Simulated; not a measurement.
**Hyperfine shifts in LiFePO4 from spin-polarised DFT**

Aim: the shifts that the unpaired electrons of Fe give to the NMR lines of 7Li, 31P and 17O in LiFePO4 at 320 K.

Main program and level: unnamed code; DFT, PBEsol+U, plane-wave PAW, default files (PAW set soft_2), collinear spin, scalar-relativistic.

**1. Starting point**

Symmetry: Cmcm, No. 63, orthorhombic system. Conventional cell: a = 5.523 Å, b = 8.257 Å, c = 6.158 Å, α = 90.00°, β = 90.00°, γ = 90.00°. Fe has 6 O at 2.05 to 2.18 Å nearest. P has 4 O at 1.53 to 1.57 Å nearest. O has 1 P at 1.53 Å and 1 Li at 1.95 Å and 1 Fe at 2.05 Å nearest. O has 1 P at 1.57 Å and 1 Li at 2.06 Å and 2 Fe at 2.18 Å nearest. Nearest to Li lie 4 O at 1.95 to 2.06 Å. Farther neighbours and most contacts between anions are not listed.

Structure file:

```cif
data_structure
_symmetry_space_group_name_H-M 'Cmcm'
_symmetry_Int_Tables_number 63
_cell_length_a 5.5230
_cell_length_b 8.2565
_cell_length_c 6.1583
_cell_angle_alpha 90.000
_cell_angle_beta 90.000
_cell_angle_gamma 90.000
_cell_volume 280.82
loop_
_atom_site_label
_atom_site_type_symbol
_atom_site_symmetry_multiplicity
_atom_site_Wyckoff_symbol
_atom_site_fract_x
_atom_site_fract_y
_atom_site_fract_z
_atom_site_occupancy
Fe1 Fe 4 a 0.00000 0.00000 0.50000 1
P1 P 4 c 0.50000 0.14942 0.75000 1
O1 O 8 f 0.50000 0.74629 0.45616 1
O2 O 8 g 0.27525 0.96643 0.25000 1
Li1 Li 4 c 0.50000 0.83502 0.75000 1
```

The cell is an entry of the Crystallography Open Database; it need not be the form that is stable at ambient conditions. The atoms were relaxed beforehand at this level of theory at fixed cell, with all moments parallel.

**2. Saturated spin state**

The hyperfine field is read from the state with all Fe moments parallel, which stands for the saturated paramagnet. A Hubbard U holds the open shell closer to the ion than the plain functional does, which changes how much spin reaches the ligands.

The input, input.yaml:

```yaml
crystal:
  lattice:
    - [2.7615, -4.12825, 0.0]
    - [2.7615, 4.12825, 0.0]
    - [0.0, 0.0, 6.1583]
  atoms:
    - { symbol: Fe, position: [0.0, 0.0, 0.5], spin: 4.0 }
    - { symbol: Fe, position: [0.0, 0.0, 0.0], spin: 4.0 }
    - { symbol: P, position: [0.3505839435, 0.6494160565, 0.75] }
    - { symbol: P, position: [0.6494160565, 0.3505839435, 0.25] }
    - { symbol: O, position: [0.7537124982, 0.2462875018, 0.4561565761] }
    - { symbol: O, position: [0.2462875018, 0.7537124982, 0.9561565761] }
    - { symbol: O, position: [0.2462875018, 0.7537124982, 0.5438434239] }
    - { symbol: O, position: [0.7537124982, 0.2462875018, 0.0438434239] }
    - { symbol: O, position: [0.308819608, 0.2416791333, 0.25] }
    - { symbol: O, position: [0.691180392, 0.7583208667, 0.75] }
    - { symbol: O, position: [0.2416791333, 0.308819608, 0.75] }
    - { symbol: O, position: [0.7583208667, 0.691180392, 0.25] }
    - { symbol: Li, position: [0.6649773254, 0.3350226746, 0.75] }
    - { symbol: Li, position: [0.3350226746, 0.6649773254, 0.25] }
magnetization:
  spin_polarized: true
kpoints:
  mp_grid: { grid: [5, 5, 4] }
scf:
  lower_state_search: "off"
  occupations: { method: fermi_dirac, width: 0.02 }
hamiltonian:
  xc: pbesol
  hubbard: [{ species: Fe, l: d, u_eff: 4 }]
output:
  efg:
    contact_densities: true
    quadrupole_moments_barn: { O: -0.02558, Li: -0.0401 }
  forces: false
  write_density: true
  write_potential: true
  elf: true
  volumetric_format: npy
```

Started as:

```
dft run input.yaml --threads 4 --pin off --max-ram 8192MiB --backend cpu --events-out ev --progress --plain --runs-dir out
```

Numbers of over 12 decimals in the logs are rounded to 6 here.

What it wrote:

```text
[a pick of lines, long numbers rounded; other set-up, energy and force rows are left out]
Functional definition: PBEsol
Crystal: 14 atoms, lattice volume = 140.411 Å³
Basis set: ecut = 420 eV, 2757 PW (Γ)
Symmetry: 8 space group operations
Magnetic group: BNS 63.457 (UNI 555), of the structure as read, at distance tolerance 5.2e-5 Å
k-points: 27 of 100
Functional: x = pbesol(κ = 0.804, μ = 0.123457), c = pbesol(β = 0.046)
SCF iter   1: F=—  HF=-15290.073259 eV  |F-HF|=—  |Δ(HF+E_count)|=         —  Δρ=3.10e-1 (↑8.50e-2 ↓3.10e-1)  dr2=2.38e2  dr2_m=1.82e1  M=3.566 μB ∫|m|=3.573 μB  β_m=0.30  ethr=3.10e-3  ⟨swp⟩=6.4  Hψ=15111  notcnv=0  defer=92
preconditioner: auto → Kerker (q_TF=auto, 2.561 Å⁻¹)  [metal: Δε(μ)=0.014 eV  Ē_g=14.954 eV  σ=0.020 eV  W_gap=0.17  n_scr=44 (ndim 8)  ℏωp=27.3 eV  f_vac=0.000  D(μ)=9.13/eV (n_scr^D=104)]
SCF iter   2: F=—  HF=-15277.868575 eV  |F-HF|=—  |Δ(HF+E_count)|=    1.22e1  Δρ=6.86e-2 (↑6.13e-2 ↓6.86e-2)  dr2=1.52e1  dr2_m=2.48e-1  M=8.000 μB ∫|m|=8.045 μB  β_m=0.30  ethr=3.10e-3  ⟨swp⟩=4.0  Hψ=8598  notcnv=0  defer=499
SCF iter   3: F=—  HF=-15274.965925 eV  |F-HF|=—  |Δ(HF+E_count)|=    2.90e0  Δρ=4.17e-2 (↑3.24e-2 ↓4.17e-2)  dr2=5.25e0  dr2_m=1.93e-1  M=8.000 μB ∫|m|=8.032 μB  β_m=0.30  ethr=3.10e-3  ⟨swp⟩=2.6  Hψ=7163  notcnv=0  defer=551
SCF iter   4: F=—  HF=-15274.639183 eV  |F-HF|=—  |Δ(HF+E_count)|=   3.27e-1  Δρ=3.97e-2 (↑1.95e-2 ↓3.97e-2)  dr2=2.49e0  dr2_m=3.89e-1  M=8.000 μB ∫|m|=8.038 μB  β_m=0.61  ethr=3.10e-3  ⟨swp⟩=2.4  Hψ=6102  notcnv=0  defer=557
SCF iter   5: F=—  HF=-15275.742194 eV  |F-HF|=—  |Δ(HF+E_count)|=    1.10e0  Δρ=1.85e-2 (↑9.50e-3 ↓1.85e-2)  dr2=5.81e-1  dr2_m=7.82e-2  M=8.000 μB ∫|m|=8.042 μB  β_m=0.80  ethr=2.60e-3  ⟨swp⟩=2.9  Hψ=5685  notcnv=0  defer=557
SCF iter   6: F=—  HF=-15275.975399 eV  |F-HF|=—  |Δ(HF+E_count)|=   2.33e-1  Δρ=8.50e-3 (↑4.63e-3 ↓8.50e-3)  dr2=1.64e-1  dr2_m=1.48e-2  M=8.000 μB ∫|m|=8.044 μB  β_m=0.84  ethr=6.05e-4  ⟨swp⟩=2.7  Hψ=5047  notcnv=0  defer=564
SCF iter   7: F=—  HF=-15276.013551 eV  |F-HF|=—  |Δ(HF+E_count)|=   3.82e-2  Δρ=1.34e-3 (↑1.18e-3 ↓1.34e-3)  dr2=1.04e-2  dr2_m=1.47e-4  M=8.000 μB ∫|m|=8.041 μB  β_m=0.88  ethr=1.71e-4  ⟨swp⟩=2.9  Hψ=5431  notcnv=0  defer=564
SCF iter   8: F=—  HF=-15276.016211 eV  |F-HF|=—  |Δ(HF+E_count)|=   2.66e-3  Δρ=1.02e-3 (↑6.70e-4 ↓1.02e-3)  dr2=2.99e-3  dr2_m=2.11e-4  M=8.000 μB ∫|m|=8.040 μB  β_m=0.94  ethr=1.08e-5  ⟨swp⟩=2.8  Hψ=6197  notcnv=0  defer=564
SCF iter   9: F=—  HF=-15276.018020 eV  |F-HF|=—  |Δ(HF+E_count)|=   1.81e-3  Δρ=8.45e-4 (↑4.68e-4 ↓8.45e-4)  dr2=1.19e-3  dr2_m=1.68e-4  M=8.000 μB ∫|m|=8.040 μB  β_m=0.97  ethr=3.11e-6  ⟨swp⟩=2.0  Hψ=5155  notcnv=0  defer=564
SCF iter  10: F=—  HF=-15276.019696 eV  |F-HF|=—  |Δ(HF+E_count)|=   1.68e-3  Δρ=7.51e-4 (↑1.24e-4 ↓7.51e-4)  dr2=3.03e-4  dr2_m=1.72e-4  M=8.000 μB ∫|m|=8.039 μB  β_m=0.99  ethr=1.24e-6  ⟨swp⟩=2.1  Hψ=5956  notcnv=0  defer=564
[...]
SCF iter  31: F=—  HF=-15276.028653 eV  |F-HF|=—  |Δ(HF+E_count)|=   4.03e-4  Δρ=3.58e-3 (↑2.48e-5 ↓3.58e-3)  dr2=4.23e-3  dr2_m=4.14e-3  M=8.000 μB ∫|m|=8.026 μB  β_m=0.11  ethr=1.42e-7  ⟨swp⟩=4.1  Hψ=9691  notcnv=0  defer=564  recentre
SCF iter  32: F=—  HF=-15276.004739 eV  |F-HF|=—  |Δ(HF+E_count)|=   2.39e-2  Δρ=5.96e-3 (↑3.16e-5 ↓5.96e-3)  dr2=1.16e-2  dr2_m=1.14e-2  M=8.000 μB ∫|m|=8.023 μB  β_m=0.01  ethr=1.42e-7  ⟨swp⟩=3.0  Hψ=9216  notcnv=0  defer=561
SCF iter  33: F=—  HF=-15276.013459 eV  |F-HF|=—  |Δ(HF+E_count)|=   8.72e-3  Δρ=5.26e-3 (↑2.80e-5 ↓5.26e-3)  dr2=9.08e-3  dr2_m=8.89e-3  M=8.000 μB ∫|m|=8.024 μB  β_m=0.00  ethr=1.42e-7  ⟨swp⟩=2.2  Hψ=6050  notcnv=0  defer=561
SCF iter  34: F=—  HF=-15276.021914 eV  |F-HF|=—  |Δ(HF+E_count)|=   8.46e-3  Δρ=4.42e-3 (↑3.91e-5 ↓4.42e-3)  dr2=6.39e-3  dr2_m=6.28e-3  M=8.000 μB ∫|m|=8.025 μB  ethr=1.42e-7  ⟨swp⟩=12.2  Hψ=21329  notcnv=0
SCF iter  35: F=—  HF=-15276.045739 eV  |F-HF|=—  |Δ(HF+E_count)|=   2.38e-2  Δρ=3.21e-4 (↑3.21e-4 ↓2.11e-4)  dr2=1.61e-4  dr2_m=3.64e-5  M=8.000 μB ∫|m|=8.025 μB  ethr=1.42e-7  ⟨swp⟩=7.0  Hψ=24873  notcnv=0
SCF iter  36: F=—  HF=-15276.047238 eV  |F-HF|=—  |Δ(HF+E_count)|=   1.50e-3  Δρ=1.53e-4 (↑1.53e-4 ↓9.38e-5)  dr2=3.18e-5  dr2_m=4.79e-6  M=8.000 μB ∫|m|=8.022 μB  ethr=1.42e-7  ⟨swp⟩=6.1  Hψ=18161  notcnv=0
SCF iter  37: F=—  HF=-15276.047321 eV  |F-HF|=—  |Δ(HF+E_count)|=   8.31e-5  Δρ=2.11e-5 (↑2.00e-5 ↓2.11e-5)  dr2=1.43e-6  dr2_m=5.97e-8  M=8.000 μB ∫|m|=8.022 μB  ethr=3.31e-8  ⟨swp⟩=4.9  Hψ=14178  notcnv=0
SCF iter  38: F=—  HF=-15276.047321 eV  |F-HF|=—  |Δ(HF+E_count)|=   3.09e-7  Δρ=4.61e-6 (↑4.61e-6 ↓3.35e-6)  dr2=5.37e-8  dr2_m=1.65e-9  M=8.000 μB ∫|m|=8.022 μB  ethr=1.04e-10  ⟨swp⟩=3.3  Hψ=13336  notcnv=0
SCF iter  39: F=-15276.047321 eV  HF=-15276.047321 eV  |F-HF|=5.98e-9  |Δ(HF+E_count)|=   2.22e-8  Δρ=1.49e-6 (↑1.49e-6 ↓1.18e-6)  dr2=6.51e-9  dr2_m=3.98e-10  M=8.000 μB ∫|m|=8.022 μB  ethr=5.59e-11  ⟨swp⟩=1.0  Hψ=9458  notcnv=0
SCF iter  40: F=-15276.047321 eV  HF=-15276.047321 eV  |F-HF|=6.03e-9  |Δ(HF+E_count)|=  1.09e-11  Δρ=1.49e-6 (↑1.49e-6 ↓1.19e-6)  dr2=6.56e-9  dr2_m=3.97e-10  M=8.000 μB ∫|m|=8.022 μB  ethr=6.78e-12  ⟨swp⟩=1.6  Hψ=10104  notcnv=0
SCF 1 converged in 40 iterations: F = -15276.047321 eV  dr2 = 6.56e-9
SCF converged after 40 iterations
Magnetization: 8.0000 μB (52.0000 up, 44.0000 down)
Absolute magnetization: 8.0217 μB (∫|ρ↑−ρ↓|, with the PAW one-centre terms)
Per-site moments (μB) at R_I (Å): [(3.413575, 0.846169), (3.413575, 0.846169), (0.00711464, 0.632801), (0.00711464, 0.632801), (0.027169, 0.632801), (0.027169, 0.632801), (0.027169, 0.632801), (0.027169, 0.632801), (0.044367, 0.646412), (0.044367, 0.646412), (0.044367, 0.646412), (0.044367, 0.646412), (0.000448228, 0.805308), (0.000448228, 0.805308)]
Free energy (F): -15276.047321 eV
Fermi energy:    9.363414 eV
--- PAW observables at the nuclei: V_zz in 10²¹ V/m², potentials from the cell's mean, atoms counted from 1 ---
  atom   1  Fe V_zz =   +16.464043   η = 0.7704   by run symmetry: allowed
            electrostatic potential = -3202.494307 V   contact ρ = 100327.411955 e/Å³   contact ρ_s (e/Å³): all electrons -3.988710, valence +4.981729
  atom   2  Fe V_zz =   +16.464043   η = 0.7704   by run symmetry: allowed
            electrostatic potential = -3202.494307 V   contact ρ = 100327.411955 e/Å³   contact ρ_s (e/Å³): all electrons -3.988710, valence +4.981729
  atom   3  P  V_zz =    -0.795512   η = 0.9936   by run symmetry: allowed
            electrostatic potential = -1491.028990 V   contact ρ = 15949.970147 e/Å³   contact ρ_s (e/Å³): all electrons +0.363743, valence +0.357660
  atom   4  P  V_zz =    -0.795512   η = 0.9936   by run symmetry: allowed
            electrostatic potential = -1491.028990 V   contact ρ = 15949.970147 e/Å³   contact ρ_s (e/Å³): all electrons +0.363743, valence +0.357660
  atom   5  O  V_zz =    +9.139797   η = 0.4186   by run symmetry: allowed   C_q = -5.6532 MHz
            electrostatic potential = -622.126379 V   contact ρ = 2142.113357 e/Å³   contact ρ_s (e/Å³): all electrons +0.441389, valence +0.485514
  atom   6  O  V_zz =    +9.139797   η = 0.4186   by run symmetry: allowed   C_q = -5.6532 MHz
            electrostatic potential = -622.126379 V   contact ρ = 2142.113357 e/Å³   contact ρ_s (e/Å³): all electrons +0.441389, valence +0.485514
  atom   7  O  V_zz =    +9.139797   η = 0.4186   by run symmetry: allowed   C_q = -5.6532 MHz
            electrostatic potential = -622.126379 V   contact ρ = 2142.113357 e/Å³   contact ρ_s (e/Å³): all electrons +0.441389, valence +0.485514
  atom   8  O  V_zz =    +9.139797   η = 0.4186   by run symmetry: allowed   C_q = -5.6532 MHz
            electrostatic potential = -622.126379 V   contact ρ = 2142.113357 e/Å³   contact ρ_s (e/Å³): all electrons +0.441389, valence +0.485514
  atom   9  O  V_zz =    +8.781112   η = 0.0983   by run symmetry: allowed   C_q = -5.4313 MHz
            electrostatic potential = -621.811947 V   contact ρ = 2142.343070 e/Å³   contact ρ_s (e/Å³): all electrons +0.888858, valence +0.953222
  atom  10  O  V_zz =    +8.781112   η = 0.0983   by run symmetry: allowed   C_q = -5.4313 MHz
            electrostatic potential = -621.811947 V   contact ρ = 2142.343070 e/Å³   contact ρ_s (e/Å³): all electrons +0.888858, valence +0.953222
  atom  11  O  V_zz =    +8.781112   η = 0.0983   by run symmetry: allowed   C_q = -5.4313 MHz
            electrostatic potential = -621.811947 V   contact ρ = 2142.343070 e/Å³   contact ρ_s (e/Å³): all electrons +0.888858, valence +0.953222
  atom  12  O  V_zz =    +8.781112   η = 0.0983   by run symmetry: allowed   C_q = -5.4313 MHz
            electrostatic potential = -621.811947 V   contact ρ = 2142.343070 e/Å³   contact ρ_s (e/Å³): all electrons +0.888858, valence +0.953222
  atom  13  Li V_zz =    -0.214738   η = 0.0938   by run symmetry: allowed   C_q = +0.2082 MHz
            electrostatic potential = -170.292194 V   contact ρ = 92.993861 e/Å³   contact ρ_s (e/Å³): all electrons +0.000486, valence +0.000571
  atom  14  Li V_zz =    -0.214738   η = 0.0938   by run symmetry: allowed   C_q = +0.2082 MHz
            electrostatic potential = -170.292194 V   contact ρ = 92.993861 e/Å³   contact ρ_s (e/Å³): all electrons +0.000486, valence +0.000571
--- Band table (eV; the first three rows and the last of 54) ---
  k-point 0 ↑: bands = ["-80.4757", "-80.4749", "-47.6547", "-47.6518", "-46.4773", "-46.4745", "-45.8424", "-45.8189", "-35.8254", "-35.8248", "-14.0774", "-13.6271", "-11.5016", "-11.3234", "-11.2589", "-11.2540", "-11.2140", "-11.0390", "-2.2119", "-1.2392", "0.1180", "0.2180", "0.4198", "0.4296", "1.1236", "1.4092", "1.8537", "1.9645", "2.0720", "2.1372", "2.4995", "2.8412", "3.0415", "3.2318", "3.5334", "4.1109" [...]
  k-point 1 ↑: bands = ["-80.4755", "-80.4749", "-47.6543", "-47.6523", "-46.4769", "-46.4749", "-45.8390", "-45.8224", "-35.8253", "-35.8249", "-14.0221", "-13.7069", "-11.4258", "-11.3191", "-11.2571", "-11.2526", "-11.2208", "-11.0889", "-2.0747", "-1.3843", "0.2117", "0.2450", "0.4573", "0.4775", "0.8052", "1.0980", "1.9225", "1.9656", "2.0119", "2.1952", "2.7933", "2.8227", "3.2995", "3.4203", "3.6585", "4.1227" [...]
  k-point 2 ↑: bands = ["-80.4751", "-80.4751", "-47.6533", "-47.6533", "-46.4759", "-46.4759", "-45.8308", "-45.8308", "-35.8251", "-35.8251", "-13.8762", "-13.8762", "-11.3209", "-11.3209", "-11.2369", "-11.2369", "-11.2115", "-11.2115", "-1.7339", "-1.7339", "0.3849", "0.3849", "0.5009", "0.5009", "0.6031", "0.6031", "1.9550", "1.9550", "2.0647", "2.0647", "3.2116", "3.2116", "3.4632", "3.4632", "3.6348", "3.6348" [...]
  k-point 26 ↓: bands = ["-76.2482", "-76.2482", "-42.8938", "-42.8938", "-42.4690", "-42.4690", "-42.2014", "-42.2014", "-35.8245", "-35.8245", "-13.6851", "-13.6851", "-11.4023", "-11.4023", "-11.1385", "-11.1385", "-11.1300", "-11.1300", "-1.2240", "-1.2240", "0.4814", "0.4814", "1.3250", "1.3250", "1.6456", "1.6456", "2.7243", "2.7243", "3.0244", "3.0244", "3.4210", "3.4210", "4.3903", "4.3903", "4.4553", "4.4553 [...]
Occupation matrices written to <dir>
```

Run time: 1.7 min. Hardware: 4 threads of Arm Neoverse V1, shared host; peak memory 1.7 GiB; 6.4 min of CPU time.

The cell holds 8.00 μB on 2 Fe, so S = 2.00. The contact field is B = (2μ₀/3) μB ρ_s, 7.769 T for 1 e/Å³, and A_iso = γB/(2πS) sums over all ions. The valence part leaves out the polarisation of the shells that the files keep in the core (H has none; for Li and Na most or all inner electrons count as valence):

| site | atom | atoms in cell | links to Fe | field (T) | valence part (T) | A_iso (MHz) |
| --- | --- | --- | --- | --- | --- | --- |
| Li | 13 | 2 | 6 Fe through links of 104 to 109° (6) | 0.00377 | 0.00443 | 0.0312 |
| P | 3 | 2 | 6 Fe through links of 129 to 132° (6) | 2.83 | 2.78 | 24.4 |
| O(1) | 5 | 4 | bonded to 1 Fe at 2.05 Å | 3.43 | 3.77 | -9.90 |
| O(2) | 9 | 4 | bonded to 2 Fe at 2.18 Å | 6.91 | 7.41 | -19.9 |

Spin density in the bc plane of the conventional cell at fractional x = 0.000, with atoms of Fe and P and O and Li within 0.2 Å of it.

Ten even steps from '0' (0.0 e/Å³) to '9' (7.2 e/Å³), each cell a mean:
```
62000000000000000000014
00000000000000000000000
00000000000000000000000
00000000000000000000000
00000000000000000000000
00000000000000000000000
00000000000000000000000
62000000000000000000014
93000000000000000000017
21000000000000000000002
00000000000000000000000
00000000000000000000000
00000000000000000000000
00000000000000000000000
00000000000000000000000
10000000000000000000002
93000000000000000000017
```
Columns run along b (8.3 Å), rows up along c (6.2 Å), edges of the conventional cell, whose origin can differ from the input's. Atoms in or near the plane, at fractional coordinates: Fe at (0.00, 0.50), Fe at (0.00, 0.00), P at (0.65, 0.75), P at (0.35, 0.25), O at (0.25, 0.46), O at (0.75, 0.96), O at (0.75, 0.54), O at (0.25, 0.04), Li at (0.34, 0.75), Li at (0.66, 0.25).

(Continued in part 2 of 2.)

[Logs are printed without paths, hosts, clocks, repeated set-up lines and the standing remarks that a program may print on its own settings, such as how far it seeks lower states.]

[Hosts, paths, dates, database ids (printed as entryN), source tags and the programs' standing remarks are cut or masked in the printed files.]
